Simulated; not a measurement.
# Magnetic state of EuMg2Bi2 from several starts

Wanted: the moments of EuMg2Bi2 and the energy of each order that was tried.

Program: an electronic-structure code. Level of theory: LDA with U = 6 eV on Eu f; plane-wave spin-polarised DFT, collinear, default PAW files, self-consistent single point. Results are calculated unless marked as measured.

In doubt: couplings from runs with rigid moments are approximate, which bears on exchange couplings and what follows from them.

## 1. Set-up

It takes space group P-3m1 (No. 164, trigonal). Conventional cell: a = 4.772 Å, b = 4.772 Å, c = 7.837 Å, α = 90.00°, β = 90.00°, γ = 120.00°. Nearest to Eu lie 6 Bi at 3.38 Å. Mg has 4 Bi at 2.92 to 2.96 Å nearest. Bi has 4 Mg at 2.92 to 2.96 Å and 3 Eu at 3.38 Å nearest. Farther neighbours are not listed.

Structure file:

```cif
data_structure
_symmetry_space_group_name_H-M 'P-3m1'
_symmetry_Int_Tables_number 164
_cell_length_a 4.7716
_cell_length_b 4.7716
_cell_length_c 7.8365
_cell_angle_alpha 90.000
_cell_angle_beta 90.000
_cell_angle_gamma 120.000
_cell_volume 154.52
loop_
_atom_site_label
_atom_site_type_symbol
_atom_site_symmetry_multiplicity
_atom_site_Wyckoff_symbol
_atom_site_fract_x
_atom_site_fract_y
_atom_site_fract_z
_atom_site_occupancy
Eu1 Eu 1 a 0.00000 0.00000 0.00000 1
Mg1 Mg 2 d 0.66667 0.33333 0.62760 1
Bi1 Bi 2 d 0.66667 0.33333 0.24992 1
```

## 2. Start 1: ferro +

The first start has every moment pointing the same way.

Input file input.yaml:

```yaml
crystal:
  lattice:
    - [4.7716, 0.0, 0.0]
    - [-2.3858, 4.1323268167, 0.0]
    - [0.0, 0.0, 7.8365]
  atoms:
    - { symbol: Eu, position: [0.0, 0.0, 0.0], spin: 7.0 }
    - { symbol: Mg, position: [0.6666666667, 0.3333333333, 0.6276] }
    - { symbol: Mg, position: [0.3333333333, 0.6666666667, 0.3724] }
    - { symbol: Bi, position: [0.6666666667, 0.3333333333, 0.24992] }
    - { symbol: Bi, position: [0.3333333333, 0.6666666667, 0.75008] }
magnetization:
  spin_polarized: true
kpoints:
  mp_grid: { grid: [10, 10, 6] }
hamiltonian:
  xc: lda
  hubbard:
    sites: [{ species: Eu, l: f, u_eff: 6.0 }]
    projectors: ortho-atomic
scf:
  occupations: { method: fermi_dirac, width: 0.1 }
  lower_state_search: "off"
checkpoint:
  write: ground.run
  compress: false
  write_wavefunctions: false
  write_every: 100000
```

The run is started by

```console
dft run input.yaml --threads 4 --pin off --max-ram 8192MiB --backend cpu --events-out ev --progress --plain --runs-dir out
```

Numbers of over 12 decimals in the logs are rounded to 6 here.

Output:

```text
Engine: dft, aarch64-unknown-linux-gnu
Pseudopotentials: kind: paw
Pseudopotential: Eu, paw, valence charge 17, recommended cutoff 420 eV (normal), Eu.paw
Pseudopotential: Mg, paw, valence charge 10, recommended cutoff 420 eV (normal), Mg.paw
Pseudopotential: Bi, paw, valence charge 15, recommended cutoff 420 eV (normal), Bi.paw
Functional definition: SPW92
  exchange = slater_x
  correlation = pw_c
Crystal: 5 atoms, lattice volume = 154.519 Å³
Basis set: ecut = 420 eV, 3009 PW (Γ)
Bands: 45, of which v1, the nominal top of the filled ones, is band 34 counted from 1 (33 counted from 0)
Symmetry: 12 space group operations
Space group: P-3m1 (ITA 164), of the structure as read, at distance tolerance 5.4e-5 Å
Magnetic group: BNS 164.85 (UNI 1315), of the structure as read, at distance tolerance 5.4e-5 Å
k-points: 72 of 600
Non-local potential: Eu, projectors of the file, l = 0: 3, l = 1: 2, l = 2: 2, l = 3: 3
Non-local potential: Mg, projectors of the file, l = 0: 3, l = 1: 2, l = 2: 1
Non-local potential: Bi, projectors of the file, l = 0: 2, l = 1: 2, l = 2: 2, l = 3: 2
PAW form: soft (Blöchl's): semilocal exchange-correlation on the pseudo side does not see the compensation charge
PAW frozen core: Eu, regenerated for the run's functional, and the local potential with it (the file was generated under x = pbe(κ = 0.804, μ = 0.219515), c = pbe(β = 0.066725))
PAW frozen core: Mg, regenerated for the run's functional, and the local potential with it (the file was generated under x = pbe(κ = 0.804, μ = 0.219515), c = pbe(β = 0.066725))
PAW frozen core: Bi, regenerated for the run's functional, and the local potential with it (the file was generated under x = pbe(κ = 0.804, μ = 0.219515), c = pbe(β = 0.066725))
PAW one-centre angular grid: Eu, 590 points (default); XC on 64 Gauss nodes
PAW one-centre angular grid: Mg, 110 points (default); XC on 64 Gauss nodes
PAW one-centre angular grid: Bi, 590 points (default); XC on 64 Gauss nodes
Initial density: superposition of atomic densities (chi_scale 0.1, normalization cell)
Starting moments: Σ|m| = 7 μB on 1 of 5 sites
Initial wavefunctions: pseudopotential atomic-orbital guess
Functional: x = slater, c = lda
SCF iter   1: F=—  HF=-36542.715014 eV  |F-HF|=—  |Δ(HF+E_count)|=         —  Δρ=1.69e-1 (↑1.69e-1 ↓1.24e-1)  dr2=5.65e0  dr2_m=3.03e1  M=7.009 μB ∫|m|=7.564 μB  β_m=1.00  ethr=3.10e-3  ⟨swp⟩=7.0  Hψ=24248  notcnv=0
preconditioner: auto → Resta (q_TF=auto, 2.374 Å⁻¹)  ε∞=4.5  [insulator: Δε(μ)=0.349 eV  Ē_g=7.667 eV  σ=0.100 eV  W_gap=0.69  n_scr=34 (ndim 8)  ℏωp=14.3 eV  f_vac=0.008  D(μ)=0.11/eV (n_scr^D=0)  ε∞_Penn≈4.5]
spin=Collinear: Resta preconditioning applied to the charge; magnetization (m = ρ↑ − ρ↓) channel mixes plain (no charge-response kernel on spin).
SCF iter   2: F=—  HF=-36535.414480 eV  |F-HF|=—  |Δ(HF+E_count)|=    7.30e0  Δρ=3.03e-2 (↑3.03e-2 ↓1.34e-2)  dr2=1.54e0  dr2_m=5.29e-1  M=7.001 μB ∫|m|=7.331 μB  β_m=1.00  ethr=3.10e-3  ⟨swp⟩=3.1  Hψ=15558  notcnv=0  defer=505
SCF iter   3: F=—  HF=-36538.141354 eV  |F-HF|=—  |Δ(HF+E_count)|=    2.73e0  Δρ=6.82e-3 (↑6.82e-3 ↓4.73e-3)  dr2=2.62e-1  dr2_m=7.17e-3  M=7.000 μB ∫|m|=7.240 μB  β_m=1.00  ethr=2.29e-3  ⟨swp⟩=3.5  Hψ=11231  notcnv=0  defer=510
SCF iter   4: F=—  HF=-36540.568054 eV  |F-HF|=—  |Δ(HF+E_count)|=    2.43e0  Δρ=3.12e-3 (↑3.12e-3 ↓2.04e-3)  dr2=3.84e-2  dr2_m=5.81e-3  M=7.000 μB ∫|m|=7.215 μB  β_m=0.30  ethr=3.91e-4  ⟨swp⟩=3.4  Hψ=12313  notcnv=0  defer=507
SCF iter   5: F=—  HF=-36542.335335 eV  |F-HF|=—  |Δ(HF+E_count)|=    1.77e0  Δρ=3.12e-3 (↑8.97e-4 ↓3.12e-3)  dr2=1.31e-2  dr2_m=4.14e-3  M=7.001 μB ∫|m|=7.212 μB  β_m=1.00  ethr=5.72e-5  ⟨swp⟩=2.4  Hψ=11199  notcnv=0  defer=479
SCF iter   6: F=—  HF=-36542.978083 eV  |F-HF|=—  |Δ(HF+E_count)|=   6.43e-1  Δρ=1.74e-3 (↑1.74e-3 ↓8.57e-4)  dr2=1.66e-3  dr2_m=2.22e-3  M=7.000 μB ∫|m|=7.200 μB  β_m=1.00  ethr=1.96e-5  ⟨swp⟩=2.5  Hψ=11603  notcnv=0  defer=471
SCF iter   7: F=—  HF=-36543.227424 eV  |F-HF|=—  |Δ(HF+E_count)|=   2.49e-1  Δρ=5.15e-4 (↑3.90e-4 ↓5.15e-4)  dr2=1.00e-3  dr2_m=7.80e-5  M=7.000 μB ∫|m|=7.202 μB  β_m=1.00  ethr=2.47e-6  ⟨swp⟩=2.5  Hψ=10093  notcnv=0  defer=464
SCF iter   8: F=—  HF=-36543.334411 eV  |F-HF|=—  |Δ(HF+E_count)|=   1.07e-1  Δρ=7.64e-4 (↑7.64e-4 ↓2.32e-4)  dr2=4.80e-4  dr2_m=3.31e-4  M=7.000 μB ∫|m|=7.197 μB  β_m=0.30  ethr=1.50e-6  ⟨swp⟩=2.0  Hψ=10220  notcnv=0  defer=464
SCF iter   9: F=—  HF=-36543.386358 eV  |F-HF|=—  |Δ(HF+E_count)|=   5.19e-2  Δρ=4.53e-4 (↑2.83e-4 ↓4.53e-4)  dr2=4.33e-4  dr2_m=7.99e-5  M=7.000 μB ∫|m|=7.198 μB  β_m=1.00  ethr=7.16e-7  ⟨swp⟩=2.1  Hψ=9852  notcnv=0  defer=464
SCF iter  10: F=—  HF=-36543.413235 eV  |F-HF|=—  |Δ(HF+E_count)|=   2.69e-2  Δρ=2.11e-4 (↑2.11e-4 ↓2.00e-4)  dr2=1.63e-4  dr2_m=1.43e-5  M=7.000 μB ∫|m|=7.196 μB  β_m=0.30  ethr=6.46e-7  ⟨swp⟩=2.0  Hψ=10298  notcnv=0  defer=465
Mixer restart at iter 10: flushing history
spin-set hold released at iteration 10 (settled: charge residual and site-moment steps within their bounds): the magnetisation degrees of freedom join the quasi-Newton model from the next iteration; the mixer history was flushed
SCF iter  11: F=—  HF=-36543.424868 eV  |F-HF|=—  |Δ(HF+E_count)|=   1.16e-2  Δρ=2.15e-4 (↑1.13e-4 ↓2.15e-4)  dr2=2.86e-5  dr2_m=3.36e-5  M=7.000 μB ∫|m|=7.195 μB  β_m=0.62  ethr=2.43e-7  ⟨swp⟩=2.0  Hψ=9490  notcnv=0  defer=465
SCF iter  12: F=—  HF=-36543.436644 eV  |F-HF|=—  |Δ(HF+E_count)|=   1.18e-2  Δρ=1.37e-4 (↑5.81e-5 ↓1.37e-4)  dr2=2.66e-5  dr2_m=8.92e-6  M=7.000 μB ∫|m|=7.194 μB  β_m=0.59  ethr=4.27e-8  ⟨swp⟩=3.0  Hψ=13035  notcnv=0  defer=465
SCF iter  13: F=—  HF=-36543.436662 eV  |F-HF|=—  |Δ(HF+E_count)|=   1.88e-5  Δρ=1.17e-4 (↑1.17e-4 ↓6.37e-5)  dr2=3.75e-6  dr2_m=1.15e-5  M=7.000 μB ∫|m|=7.194 μB  β_m=0.69  ethr=3.96e-8  ⟨swp⟩=2.0  Hψ=9638  notcnv=0  defer=465
SCF iter  14: F=—  HF=-36543.436663 eV  |F-HF|=—  |Δ(HF+E_count)|=   1.13e-6  Δρ=2.34e-5 (↑2.34e-5 ↓2.17e-5)  dr2=1.63e-8  dr2_m=7.20e-7  M=7.000 μB ∫|m|=7.194 μB  β_m=0.85  ethr=1.49e-10  ⟨swp⟩=12.0  Hψ=35076  notcnv=0
SCF iter  15: F=-36543.436664 eV  HF=-36543.436664 eV  |F-HF|=4.75e-9  |Δ(HF+E_count)|=   3.31e-7  Δρ=2.76e-6 (↑2.37e-6 ↓2.76e-6)  dr2=2.07e-9  dr2_m=9.17e-9  M=7.000 μB ∫|m|=7.194 μB  ethr=2.43e-11  ⟨swp⟩=3.5  Hψ=15919  notcnv=0
SCF 1 converged in 15 iterations: F = -36543.436664 eV  dr2 = 2.07e-9
  greatest PAW one-centre occupation: 1.000 electrons in one spin orbital (limit 2), on the Mg atom at site 2 (counted from 0), in its partial waves of l = 0
SCF converged after 15 iterations
Magnetization: 7.0004 μB (37.0002 up, 29.9998 down)
Absolute magnetization: 7.1946 μB (∫|ρ↑−ρ↓|, with the PAW one-centre terms)
Spin contamination: 0.0133 ħ² per cell (⟨S²⟩ above its minimum at these occupations)
Per-site moments (μB) at R_I (Å): [(6.959157, 1.394293), (-0.00901897, 1.203386), (-0.00901897, 1.203386), (-0.018221, 1.203386), (-0.018221, 1.203386)]
Free energy (F): -36543.436664 eV
Harris-Foulkes:  -36543.436664 eV  (|F-HF|=4.75e-9)
Internal energy: -36543.433985 eV  (E = F + TS)
E sigma→0 (E₀):  -36543.435324 eV
Entropy (-TS):   -0.002679 eV (-0.536 meV/atom)
Fermi energy:    8.365773 eV
--- Per-component energies (eV) ---
  E_band       = -983.254374
  E_kinetic    = 1111.191747
  E_local      = -8684.543661  (includes V_loc(G=0)·N_el)
  E_nonlocal   = 1805.160831
  E_hartree    = 3120.544652
  E_xc         = -531.485149
  E_vxc        = -563.503574  (∫ρ·V_xc dr)
  E_hubbard    = 0.107994  (on-site DFT+U / exact-exchange correction)
  E_vhub       = -20.715807  (the Hubbard potential's part of the band-sum identity)
  E_paw        = -27444.421737  (= ΣΔE_a)
  E_vpaw       = -871.930608  (= ΣTr[D̂ρ^β])
  E_aug_tail   = -0.001053  (compensation charges beyond the density's cutoff)
  E_ewald      = -5921.413687
  E_core_change = 1.426077  (= ΣΔE_core)
  E_smearing   = -0.002679  (= −TS)
  E_closure    = 0.000000  (closes the sum)
  Σ components = -36543.436664   (vs F -36543.436664, Δ=0.00e0)
Occupation matrices written to <dir>
```

Run time: 20 s. Hardware: 4 threads of Arm Neoverse V2, shared host; peak memory 1.1 GiB; 73 s of CPU time.

Site moment by atom:

```tsv
atom	site moment (μB)
Eu1	6.96
Mg2	-0.01
Mg3	-0.01
Bi4	-0.02
Bi5	-0.02
```

The run ends ferromagnetic, with moments up to 6.96 μB.

## 3. Order 2, typed as antiferro q=(0,1/2,0) +−

Wavevectors q are in fractions of the reciprocal vectors of the first cell as typed.

Opposed moments come next; the k mesh has the same density, so that energies compare.

The cell is doubled to 10 atoms to hold this order.

input.yaml, the sections that differ from step 2:

```yaml
crystal:
  lattice:
    - [4.7716, 0.0, 0.0]
    - [-4.7716, 8.2646536334, 0.0]
    - [0.0, 0.0, 7.8365]
  atoms:
    - { symbol: Eu, position: [0.0, 0.0, 0.0], spin: 7.0 }
    - { symbol: Eu, position: [0.0, 0.5, 0.0], spin: -7.0 }
    - { symbol: Mg, position: [0.6666666667, 0.1666666666, 0.6276] }
    - { symbol: Mg, position: [0.6666666667, 0.6666666666, 0.6276] }
    - { symbol: Mg, position: [0.3333333333, 0.3333333334, 0.3724] }
    - { symbol: Mg, position: [0.3333333333, 0.8333333333, 0.3724] }
    - { symbol: Bi, position: [0.6666666667, 0.1666666666, 0.24992] }
    - { symbol: Bi, position: [0.6666666667, 0.6666666666, 0.24992] }
    - { symbol: Bi, position: [0.3333333333, 0.3333333334, 0.75008] }
    - { symbol: Bi, position: [0.3333333333, 0.8333333333, 0.75008] }
kpoints:
  mp_grid: { grid: [10, 5, 6] }
# magnetization, hamiltonian, scf, checkpoint: as in step 2
```

Output:

```text
[...]
Crystal: 10 atoms, lattice volume = 309.037 Å³
Basis set: ecut = 420 eV, 6023 PW (Γ)
Bands: 89, of which v1, the nominal top of the filled ones, is band 67 counted from 1 (66 counted from 0)
Symmetry: 4 space group operations
[...]
k-points: 96 of 300
[...]
Starting moments: Σ|m| = 14 μB on 2 of 10 sites
Starting magnetic order: antiferromagnet; a translation exchanges its spin sublattices: spin-degenerate at every k-point
[...]
WARN: the translation (0, 0.5, 0) carries every atom to within crystal.symmetry.tolerance of an atom of its element with the starting moment reversed, but both spin channels are solved: site 4 translated lies 7.07e-11 (fractional; 4.13e-10 Å) from site 5 (counted from 0 in this solve's list of atoms, which can differ from the deck's where the deck declares a space group, asks for a supercell or sets defects), and one [...]
SCF iter   1: F=—  HF=-73085.523768 eV  |F-HF|=—  |Δ(HF+E_count)|=         —  Δρ=1.48e-1 (↑1.48e-1 ↓1.48e-1)  dr2=1.14e1  dr2_m=6.05e1  M=-0.000 μB ∫|m|=14.992 μB  β_m=1.00  ethr=3.10e-3  ⟨swp⟩=6.8  Hψ=65763  notcnv=0
[...]
SCF iter  16: F=-73086.874068 eV  HF=-73086.874068 eV  |F-HF|=2.77e-8  |Δ(HF+E_count)|=   4.95e-7  Δρ=4.59e-6 (↑4.59e-6 ↓4.59e-6)  dr2=7.67e-9  dr2_m=5.78e-8  M=-0.000 μB ∫|m|=14.340 μB  ethr=7.46e-11  ⟨swp⟩=3.1  Hψ=36242  notcnv=0
SCF 1 converged in 16 iterations: F = -73086.874068 eV  dr2 = 7.67e-9
[...]
SCF converged after 16 iterations
Magnetization: -0.0000 μB (67.0000 up, 67.0000 down)
Absolute magnetization: 14.3408 μB (∫|ρ↑−ρ↓|, with the PAW one-centre terms)
[...]
Per-site moments (μB) at R_I (Å): [(6.963646, 1.394293), (-6.963646, 1.394293), (0.0042366, 1.203386), (-0.0042366, 1.203386), (-0.0042366, 1.203386), (0.0042366, 1.203386), (-0.00295429, 1.203386), (0.00295429, 1.203386), (0.00295429, 1.203386), (-0.00295429, 1.203386)]
Free energy (F): -73086.874068 eV
[...]
Internal energy: -73086.869382 eV  (E = F + TS)
E sigma→0 (E₀):  -73086.871725 eV
Entropy (-TS):   -0.004686 eV (-0.469 meV/atom)
Fermi energy:    8.373060 eV
[...]
Occupation matrices written to <dir>
```

Run time: 96 s. Hardware: 4 threads; peak memory 4 GiB; 6.3 min of CPU time.

Site moment by atom:

```tsv
atom	site moment (μB)
Eu1	6.96
Eu2	-6.96
Mg3	0.00
Mg4	0.00
Mg5	0.00
Mg6	0.00
Bi7	0.00
Bi8	0.00
Bi9	0.00
Bi10	0.00
```

The run ends antiferromagnetic, with moments up to 6.96 μB, 0.0740 meV an atom below the first run in free energy.

## 4. Energies of the orders

Lowest of the starts tried; no proof of the ground state. Ranking, by row:

```tsv
typed order	final state	order kept	energy over the lowest (meV an atom)	energy (meV a magnetic atom)	largest moment (μB)	net moment (μB a cell)	atoms
antiferro q=(0,1/2,0) +-	antiferromagnetic	yes	0	0	6.964	0	10
ferro +	ferromagnetic	yes	0.074	0.37	6.959	7	5
```

## 5. Results

- lowest state found: antiferromagnetic (typed antiferro q=(0,1/2,0) +−)
- largest site moment in that state: 6.96 μB
- net moment a cell in that state: 0 μB
- next state: ferromagnetic, 0.370 meV a magnetic atom higher

**Reading.** Of the runs that finished, the antiferromagnetic state from the start «antiferro q=(0,1/2,0) +−» lies lowest, with moments up to 6.96 μB, 0.37 meV a magnetic atom below the next, a ferromagnetic state. The two lowest states lie so close that the mesh, the functional or spin–orbit coupling could swap them. The moments on Eu change by no more than 1 % between the orders, so they keep their size. A coupling run on the lowest state with moments reads a negative rotation (-1.2 meV a cell at q = (0.00, 0.00, -0.50) of its cell, a point of a coarse mesh), so another order, collinear or not, may lie lower; for orders in the ranking the self-consistent energies outweigh this reading. These are free energies at a smearing of 0.1 eV; extrapolated to zero width the step to the next state is 0.538 meV a magnetic atom.

To bear in mind: Only 2 distinct end states were reached, which is no proof of the ground state: further patterns and wavevectors are not in the ranking. The cell is a database entry; whether it is the phase that this substance takes at low temperature was not checked, so the results belong to this structure alone. The program's own search for lower states was off in the run that this rests on. The 4f shell is half filled, so it carries no orbital moment to first order.

[Logs and program files are shortened in this print: banners, set-up blocks, solver, clock and traceback lines can be left out without a mark of their own.]

[Logs are printed without paths, hosts, clocks, repeated set-up lines and the standing remarks that a program may print on its own settings, such as how far it seeks lower states.]

[Hosts, paths, dates, database ids (printed as entryN), source tags and the programs' standing remarks are cut or masked in the printed files.]

[Where a cell is said to come from a database of computed structures, the database is the Materials Project.]
